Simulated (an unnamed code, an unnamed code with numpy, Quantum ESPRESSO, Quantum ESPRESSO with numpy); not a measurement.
# KF (Carobbiite): band edges in two programs

Wanted: the same band-edge quantities of KF (Carobbiite) from two programs at one cell.

Calculated with Quantum ESPRESSO 7.5 and the unnamed code; DFT PBE, scalar-relativistic, plane waves, PseudoDojo stringent norm-conserving pseudopotentials, in the first sound run; inputs show where later runs differ.

This is a report of a sequence of runs, with most program output left out.

**1. The structure**

It takes space group Fm-3m (No. 225, cubic). Conventional cell: a = 5.415 Å, b = 5.415 Å, c = 5.415 Å, α = 90.00°, β = 90.00°, γ = 90.00°. Nearest to K lie 6 F at 2.71 Å. Nearest to F lie 6 K at 2.71 Å. Farther neighbours and most contacts between anions are not listed.

**2. Ground state, Quantum ESPRESSO**

The self-consistent density of the unstrained cell, on which its band runs build.

scf.in

```
&control
   calculation = 'scf'
   prefix = 'x'
   outdir = './tmp'
   pseudo_dir = './pseudo'
   tprnfor = .true.
   tstress = .true.
/
&system
   ibrav = 0
   nat = 2
   ntyp = 2
   ecutwfc = 84.0
   occupations = 'fixed'
   nbnd = 10
/
&electrons
   conv_thr = 1.0d-12
   mixing_beta = 0.7
   electron_maxstep = 100
/
ATOMIC_SPECIES
 K      39.0983  K.upf
 F      18.9984  F.upf
CELL_PARAMETERS angstrom
     0.000000000    2.707274737    2.707274737
     2.707274737    0.000000000    2.707274737
     2.707274737    2.707274737    0.000000000
ATOMIC_POSITIONS crystal
 K      0.000000000   0.000000000   0.000000000
 F      0.500000000   0.500000000   0.500000000
K_POINTS automatic
 6 6 6 0 0 0
```

Command:

```bash
$ OMP_NUM_THREADS=1 mpirun -n 4 pw.x -nk 4 -in scf.in > scf.out
```

This step gave:

* free energy: -1491.8570 eV
* energy per atom: -745.9285 eV
* volume per atom: 19.84 Å³
* pressure: 0.018 GPa
* gap on the ground-state mesh: 5.994 eV

At this level the gap is 5.99 eV on the k-mesh of the self-consistent run, which can miss the band edges.

**3. Bands over the whole zone, Quantum ESPRESSO**

A mesh of 22×22×22 points at fixed density shows where the extrema lie and feeds the interpolation.

nscf.in

```
&control
  verbosity = 'high'
   calculation = 'nscf'
   prefix = 'x'
   outdir = './tmp'
   pseudo_dir = './pseudo'
/
&system
  nbnd = 16
   ibrav = 0
   nat = 2
   ntyp = 2
   ecutwfc = 84.0
   occupations = 'fixed'
/
&electrons
  diago_full_acc = .true.
  diago_thr_init = 1.0d-9
   conv_thr = 1.0d-12
   mixing_beta = 0.7
   electron_maxstep = 100
/
ATOMIC_SPECIES
 K      39.0983  K.upf
 F      18.9984  F.upf
CELL_PARAMETERS angstrom
     0.000000000    2.707274737    2.707274737
     2.707274737    0.000000000    2.707274737
     2.707274737    2.707274737    0.000000000
ATOMIC_POSITIONS crystal
 K      0.000000000   0.000000000   0.000000000
 F      0.500000000   0.500000000   0.500000000
K_POINTS automatic
 22 22 22 0 0 0
```

Command:

```bash
$ OMP_NUM_THREADS=1 mpirun -n 4 pw.x -nk 4 -in nscf.in > nscf.out
```

This step gave:

```yaml
gap_on_the_band_mesh: 5.994 eV
```

**4. Effective masses, Quantum ESPRESSO**

Central differences along 13 directions give the curvature at each extremum. Two step lengths are used, which the caption names.

bands.in, as its differences from nscf.in of step 3:

```diff
@@ -2,3 +2,3 @@
   verbosity = 'high'
-   calculation = 'nscf'
+   calculation = 'bands'
    prefix = 'x'
@@ -32,3 +32,12 @@
  F      0.500000000   0.500000000   0.500000000
-K_POINTS automatic
- 22 22 22 0 0 0
+K_POINTS crystal
+ 159
+   0.000000000  0.000000000  0.000000000 1
+   0.000000000  0.003447009  0.003447009 1
+   0.003447009  0.000000000  0.003447009 1
+   0.003447009  0.003447009  0.000000000 1
+   0.002437404  0.002437404  0.004874807 1
+  -0.002437404  0.002437404  0.000000000 1
+   0.002437404  0.004874807  0.002437404 1
+  -0.002437404  0.000000000  0.002437404 1
+      [... 151 more points cut here ...]
```

Command:

```bash
$ OMP_NUM_THREADS=1 mpirun -n 4 pw.x -nk 4 -in bands.in > bands.out
```

This step gave:

| Quantity | Value |
| --- | --- |
| gap | 5.994 eV |
| least direct gap at the extrema | 5.994 eV |

Principal masses from central differences at 0.008 and 0.03 1/Å; none where several bands meet, where no mass tensor could be fitted or where the gap at the point is too small for a parabola; 0.04 and 0.08 1/Å away from Γ, extrapolated to zero step, since the plane-wave count jumps with k. Band extrema:

| band | point | k1 | k2 | k3 | valleys in the zone | degeneracy | E - E_VBM (eV) | direct gap there (eV) | m1 (m_e) | m2 (m_e) | m3 (m_e) | DOS mass of one valley (m_e) | conductivity mass (m_e) | non-parabolicity (1/eV) |
| --- | --- | --- | --- | --- | --- | --- | --- | --- | --- | --- | --- | --- | --- | --- |
| conduction | Γ | 0 | 0 | 0 | 1 | 1 | 5.994 | 5.994 | 0.552 | 0.552 | 0.552 | 0.552 | 0.552 | - |
| valence | Γ | 0 | 0 | 0 | 1 | 3 | 0 | 5.994 | - | - | - | - | - | - |
| valence | X | 0 | -0.5 | -0.5 | 3 | 2 | -0.0631 | 8.257 | - | - | - | - | - | - |

Cartesian directions of the cell. Directional masses, by row:

| band | point | branch from the edge | offset from the edge (eV) | m along 100 (m_e) | m along 010 (m_e) | m along 001 (m_e) | m along 110 (m_e) | m along 101 (m_e) | m along 011 (m_e) | m along 111 (m_e) |
| --- | --- | --- | --- | --- | --- | --- | --- | --- | --- | --- |
| conduction | Γ | 1 | 0 | 0.552 | 0.552 | 0.552 | 0.552 | 0.552 | 0.552 | 0.552 |
| valence | Γ | 1 | 0 | 15.2 | 15.2 | 15.2 | 15.2 | 15.2 | 15.2 | 4.78 |
| valence | Γ | 2 | 0 | 15.2 | 15.2 | 15.2 | 3.56 | 3.56 | 3.56 | 4.78 |
| valence | Γ | 3 | 0 | 1.13 | 1.13 | 1.13 | 1.49 | 1.49 | 1.49 | 1.67 |
| valence | X | 1 | 0 | - | 7.32 | 7.32 | 14.5 | 14.5 | 4.23 | 6.33 |
| valence | X | 2 | 0 | - | 1.64 | 1.64 | 3.26 | 3.26 | 1.95 | 2.93 |

The refined gap is 5.994 eV, within a few meV of the value on the ground-state mesh. The valence top is threefold here, which spin–orbit coupling would split.

**5. Transport from the interpolated bands, Quantum ESPRESSO**

Boltzmann transport with one relaxation time: doping only moves the chemical potential, and τ drops out of the Seebeck and Hall coefficients.

This step: DFT PBE, scalar-relativistic, plane waves, PseudoDojo stringent norm-conserving pseudopotentials (Quantum ESPRESSO with numpy post-processing).

Numbers from this step:

| Quantity | Value |
| --- | --- |
| hole density-of-states mass at 300 K | 19.7 m_e, all valleys |
| electron density-of-states mass at 300 K | 0.556 m_e, all valleys; rough where light |
| gap used | 5.994 eV |

Mean of the diagonal. Seebeck coefficient against n-type doping:

| n-type doping (cm^-3) | 300 K (μV/K) | 600 K (μV/K) | 900 K (μV/K) |
| --- | --- | --- | --- |
| 1.0e17 | -615 | -706 | -759 |
| 1.0e18 | -418 | -508 | -561 |
| 3.0e18 | -324 | -414 | -466 |
| 1.0e19 | -226 | -312 | -364 |
| 3.0e19 | -144 | -222 | -272 |
| 1.0e20 | -75.2 | -134 | -178 |
| 3.0e20 | -37.8 | -73.7 | -105 |
| 1.0e21 | -17.5 | -35 | -52.2 |

Mean of the diagonal. Seebeck coefficient against p-type doping:

| p-type doping (cm^-3) | 300 K (μV/K) | 600 K (μV/K) | 900 K (μV/K) |
| --- | --- | --- | --- |
| 1.0e17 | 1091 | 1162 | 1188 |
| 1.0e18 | 893 | 963 | 989 |
| 3.0e18 | 798 | 868 | 894 |
| 1.0e19 | 694 | 765 | 791 |
| 3.0e19 | 600 | 670 | 696 |
| 1.0e20 | 496 | 566 | 592 |
| 3.0e20 | 403 | 472 | 498 |
| 1.0e21 | 302 | 368 | 394 |

Settings: bands on 22×22×22 points, 2036 star functions (5 a point), sums on 120×120×120; no shift of the gap.

**6. Deformation potentials, Quantum ESPRESSO**

Levels of different cells share no zero. Differences between bands need none; single edges are taken against the potential at the nuclei and a deep semicore band.

This step gave:

| Property | Result |
| --- | --- |
| bulk modulus | 29.3 GPa |
| conduction volume potential | -1.767 eV, from the deepest semicore band |
| valence volume potential | 3.283 eV, from the deepest semicore band |
| C11 | 59.4 GPa |
| C12 | 14.2 GPa |
| C44 | 13.7 GPa |
| shear deformation potential b | -0.41 eV (Bir-Pikus, valence band at Γ) |
| shear deformation potential d | -0.578 eV (Bir-Pikus, valence band at Γ) |
| effective acoustic potentials | 1.77, 3.43 eV, electrons and holes, as the scattering model takes them: the volume part, with a shear part where a uniaxial potential or b and d were obtained; below cubic symmetry the r.m.s. over the strain directions that were run, each counted once |
| volume deformation potential of the gap | -5.05 eV, dE_gap/dlnV |
| pressure coefficient of the gap | 172.5 meV/GPa |

Central differences at +-0.01; hydro per unit volume strain; trig: xy = yz = xz; mean over a degenerate set; potential at the nuclei: smooth potential under a Gaussian of 0.2 Å, mean over atoms; neither reference gives absolute potentials. Deformation, by row:

| strain | band | point | kx (Å⁻¹) | ky (Å⁻¹) | kz (Å⁻¹) | dE/d(strain), from the electrostatic potential at the nuclei (eV) | the same from the deepest semicore band (eV) | lowest branch less the mean (eV) | highest branch less the mean (eV) |
| --- | --- | --- | --- | --- | --- | --- | --- | --- | --- |
| hydro | conduction | Γ | 0 | 0 | 0 | -3.15 | -1.767 | - | - |
| hydro | valence | Γ | 0 | 0 | 0 | 1.9 | 3.283 | 0 | 0 |
| zz | conduction | Γ | 0 | 0 | 0 | -3.145 | -1.762 | - | - |
| zz | valence | Γ | 0 | 0 | 0 | 1.902 | 3.285 | -0.819 | 0.41 |
| trig | conduction | Γ | 0 | 0 | 0 | -0.006 | -0.003 | - | - |
| trig | valence | Γ | 0 | 0 | 0 | 0.008 | 0.011 | -2.003 | 1.002 |

One per cent more volume, by uniform scaling, moves the gap of 5.99 eV by -50 meV.

**7. Zone-centre phonons and dielectric response, Quantum ESPRESSO**

The response to fields and displacements at Γ gives ε∞, the Born charges and the optical modes.

This step: DFT PBE, scalar-relativistic, plane waves, PseudoDojo stringent norm-conserving pseudopotentials (Quantum ESPRESSO 7.5).

ph.in

```
phonons
&inputph
   prefix = 'x'
   outdir = './tmp'
   fildyn = 'g.dyn'
   tr2_ph = 1.0d-16
   epsil = .true.
/
0.000000000 0.000000000 0.000000000
```

scf.in is that of step 2.

Command:

```bash
$ OMP_NUM_THREADS=1 mpirun -n 4 ph.x -nk 4 -in ph.in > ph.out
```

This step gave:

```
Γ frequencies : -3.9, -3.9, -3.9, 165.2, 165.2, 165.2 cm⁻¹ (negative: imaginary), no sum rule, no LO-TO term
Γ symmetry    : T_1u G_15 G_4- I, T_1u G_15 G_4- I, T_1u G_15 G_4- I, T_1u G_15 G_4- I, T_1u G_15 G_4- I, T_1u G_15 G_4- I
```

ε∞:

```
1.96 0.00 0.00
0.00 1.96 0.00
0.00 0.00 1.96
```

Born charge (rows field, columns displacement), before the sum rule (e), principal values of the symmetric part by kind of site:

| atom | atoms with these values | low | middle | high | mean |
| --- | --- | --- | --- | --- | --- |
| K1 | 1 | 1.13 | 1.13 | 1.13 | 1.13 |
| F2 | 1 | -1.13 | -1.13 | -1.13 | -1.13 |

In full for K1:

```
1.13 0.00 0.00
0.00 1.13 0.00
0.00 0.00 1.13
```

Normalised displacements of the dynamical-matrix file; no sum rule. Modes at Γ, with each element's share of the kinetic energy:

| mode | frequency (cm⁻¹) | symmetry | K % | F % |
| --- | --- | --- | --- | --- |
| 1 | -3.9 | T_1u G_15 G_4- I | 67 | 33 |
| 2 | -3.9 | T_1u G_15 G_4- I | 67 | 33 |
| 3 | -3.9 | T_1u G_15 G_4- I | 67 | 33 |
| 4 | 165.2 | T_1u G_15 G_4- I | 33 | 67 |
| 5 | 165.2 | T_1u G_15 G_4- I | 33 | 67 |
| 6 | 165.2 | T_1u G_15 G_4- I | 33 | 67 |

Displacements in mode 5 (165.2 cm⁻¹), the largest set to 1:
```
K1  -0.27  0.06 -0.49
F2   0.56 -0.11  1.00
```

The ε∞ is isotropic, 1.96. Mean Born charge (rows field, columns displacement), before the sum rule: K1 1.13, F2 -1.13 e.

**8. Modes, infrared intensities and the static constant, Quantum ESPRESSO**

The dynamical matrix is diagonalised with the sum rule, and the modes' dipoles give the ionic part of the static constant.

dynmat.in

```
&input
   fildyn = 'g.dyn'
   asr = 'simple'
   fileig = 'dynmat.eig'
   lperm = .true.
/
```

Command:

```bash
$ dynmat.x -in dynmat.in > dynmat.out
```

This step gave:

- frequencies: 0, 0, 0, 165.3, 165.3, 165.3 cm⁻¹

Unit eigenvectors of the mass-weighted matrix after the sum rule; no LO-TO term. Modes at Γ, with each element's share of the kinetic energy:

| mode | frequency (cm⁻¹) | symmetry | K % | F % |
| --- | --- | --- | --- | --- |
| 1 | 0.0 | T_1u G_15 G_4- I | 67 | 33 |
| 2 | 0.0 | T_1u G_15 G_4- I | 67 | 33 |
| 3 | 0.0 | T_1u G_15 G_4- I | 67 | 33 |
| 4 | 165.3 | T_1u G_15 G_4- I | 33 | 67 |
| 5 | 165.3 | T_1u G_15 G_4- I | 33 | 67 |
| 6 | 165.3 | T_1u G_15 G_4- I | 33 | 67 |

Each mode apart, no LO-TO term. Lines of the infrared spectrum (strongest = 100):

| position (cm⁻¹) | lines merged | label | IR intensity, relative |
| --- | --- | --- | --- |
| 165 | 3 | T_1u G_15 G_4- I | 100 |

ε₀ (ions relaxed, fixed cell):

```
6.52 0.00 0.00
0.00 6.52 0.00
0.00 0.00 6.52
```

The highest mode in this list at Γ, 165.3 cm⁻¹, has its largest share on F (67 % of the kinetic energy). The strongest infrared line lies at 165 cm⁻¹ (T_1u G_15 G_4- I).

**9. Bands over the whole zone, the unnamed code**

This step: DFT PBE, scalar-relativistic, plane waves, PAW (unnamed code).

input.yaml

```yaml
crystal:
  lattice:
    - [0.0, 2.707274737, 2.707274737]
    - [2.707274737, 0.0, 2.707274737]
    - [2.707274737, 2.707274737, 0.0]
  atoms:
    - { symbol: K, position: [0.0, 0.0, 0.0] }
    - { symbol: F, position: [0.5, 0.5, 0.5] }
kpoints:
  mp_grid: { grid: [6, 6, 6] }
  band_path:
    path:
      - [[0.0, 0.0, 0.0], [0.5, 0.0, 0.5], [0.625, 0.25, 0.625]]
      - [[0.375, 0.375, 0.75], [0.0, 0.0, 0.0], [0.5, 0.5, 0.5], [0.5, 0.25, 0.75], [0.5, 0.0, 0.5]]
    npoints: 8
hamiltonian:
  xc: pbe
scf:
  occupations: { method: gaussian, width: 0.01 }
  n_extra_bands: 8
output:
  eigenvalues: true
  boltztrap: { nscf_kmesh: [22, 22, 22] }
checkpoint:
  read: start.run
  write: ck
  compress: false
  write_wavefunctions: false
  write_every: 100000
```

Command:

```bash
$ dft run input.yaml --threads 4 --pin off --max-ram 9216MiB --backend cpu --events-out ev --progress --plain --runs-dir out
```

Wall time 1.9 s (4 threads); peak memory 0.33 GiB.

This step gave:

- free energy: -2348.8031 eV
- energy per atom: -1174.4015 eV
- gap on the ground-state mesh: 5.978 eV
- direct gap on the ground-state mesh: 5.978 eV

Electronic bands along the path, in eV, zero at the Fermi level of the run; v1 is the highest filled band, c1 the lowest empty one:

| point | v3 | v2 | v1 | c1 | c2 |
| --- | --- | --- | --- | --- | --- |
| Γ | -2.99 | -2.99 | -2.99 | 2.99 | 7.57 |
| halfway | -3.45 | -3.04 | -3.04 | 4.75 | 6.12 |
| X | -3.22 | -3.05 | -3.05 | 5.19 | 7.10 |
| halfway | -3.21 | -3.13 | -3.09 | 5.39 | 7.32 |
| U | -3.31 | -3.19 | -3.17 | 5.88 | 7.53 |
| jump to K | -3.31 | -3.19 | -3.17 | 5.88 | 7.53 |
| halfway | -3.50 | -3.24 | -3.07 | 4.99 | 6.73 |
| Γ | -2.99 | -2.99 | -2.99 | 2.99 | 7.57 |
| halfway | -3.40 | -3.15 | -3.15 | 4.46 | 6.98 |
| L | -3.74 | -3.31 | -3.31 | 5.92 | 7.33 |
| halfway | -3.53 | -3.25 | -3.23 | 6.26 | 6.91 |
| W | -3.37 | -3.16 | -3.16 | 6.61 | 6.61 |
| halfway | -3.21 | -3.21 | -3.09 | 5.59 | 7.50 |
| X | -3.22 | -3.05 | -3.05 | 5.19 | 7.10 |

On this path the gap is direct, 5.98 eV, with the valence top at Γ and the conduction bottom at Γ.

**10. Effective masses, the unnamed code**

input.yaml, the sections that differ from step 9:

```yaml
kpoints:
  mp_grid: { grid: [6, 6, 6] }
output:
  eigenvalues: true
  eigenstates:
    kpoints:
      - [0.0, 0.0, 0.0]
      - [0.0, 0.003447009, 0.003447009]
      - [0.003447009, 0.0, 0.003447009]
      - [0.003447009, 0.003447009, 0.0]
      - [0.002437404, 0.002437404, 0.004874807]
      - [-0.002437404, 0.002437404, 0.0]
      - [0.002437404, 0.004874807, 0.002437404]
      - [-0.002437404, 0.0, 0.002437404]
      [... 151 more points cut here ...]
# crystal, hamiltonian, scf, checkpoint: as in step 9
```

Run time: 1.2 s. Hardware: 4 threads; peak memory 0.28 GiB.

Numbers from this step:

```yaml
gap: 5.978 eV
least_direct_gap_at_the_extrema: 5.978 eV
```

Principal masses from central differences at 0.008 and 0.03 1/Å; none where several bands meet, where no mass tensor could be fitted or where the gap at the point is too small for a parabola. Band extrema:

| band | point | k1 | k2 | k3 | valleys in the zone | degeneracy | E - E_VBM (eV) | direct gap there (eV) | m1 (m_e) | m2 (m_e) | m3 (m_e) | DOS mass of one valley (m_e) | conductivity mass (m_e) | non-parabolicity (1/eV) |
| --- | --- | --- | --- | --- | --- | --- | --- | --- | --- | --- | --- | --- | --- | --- |
| conduction | Γ | 0 | 0 | 0 | 1 | 1 | 5.978 | 5.978 | 0.55 | 0.55 | 0.55 | 0.55 | 0.55 | - |
| valence | Γ | 0 | 0 | 0 | 1 | 3 | 0 | 5.978 | - | - | - | - | - | - |
| valence | X | 0 | -0.5 | -0.5 | 3 | 2 | -0.0643 | 8.241 | - | - | - | - | - | - |

Cartesian directions of the cell. Directional masses, by row:

| band | point | branch from the edge | offset from the edge (eV) | m along 100 (m_e) | m along 010 (m_e) | m along 001 (m_e) | m along 110 (m_e) | m along 101 (m_e) | m along 011 (m_e) | m along 111 (m_e) |
| --- | --- | --- | --- | --- | --- | --- | --- | --- | --- | --- |
| conduction | Γ | 1 | 0 | 0.55 | 0.55 | 0.55 | 0.55 | 0.55 | 0.55 | 0.55 |
| valence | Γ | 1 | 0 | 15.2 | 15.2 | 15.2 | 15.2 | 15.2 | 15.2 | 4.76 |
| valence | Γ | 2 | 0 | 15.2 | 15.2 | 15.2 | 3.54 | 3.54 | 3.54 | 4.76 |
| valence | Γ | 3 | 0 | 1.13 | 1.13 | 1.13 | 1.49 | 1.49 | 1.49 | 1.66 |
| valence | X | 1 | 0 | - | 6.98 | 6.98 | 13.3 | 13.3 | 3.84 | 5.35 |
| valence | X | 2 | 0 | - | 1.56 | 1.56 | 2.98 | 2.98 | 1.84 | 2.71 |

The refined gap is 5.978 eV, within a few meV of the value on the ground-state mesh. The valence top is threefold here, which spin–orbit coupling would split.

**11. Transport from the interpolated bands, the unnamed code**

This step: DFT PBE, scalar-relativistic, plane waves, PAW (unnamed code with numpy post-processing).

This step gave:

| Property | Result |
| --- | --- |
| hole density-of-states mass at 300 K | 19.4 m_e, all valleys |
| electron density-of-states mass at 300 K | 0.554 m_e, all valleys; rough where light |
| gap used | 5.978 eV |

(Continued in part 2 of 2.)

[Launcher and loader lines and one remark on files are left out of these logs.]

[Logs are printed without paths, hosts, clocks, repeated set-up lines and the standing remarks that a program may print on its own settings, such as how far it seeks lower states.]

[Hosts, paths, dates, database ids (printed as entryN), source tags and the programs' standing remarks are cut or masked in the printed files.]
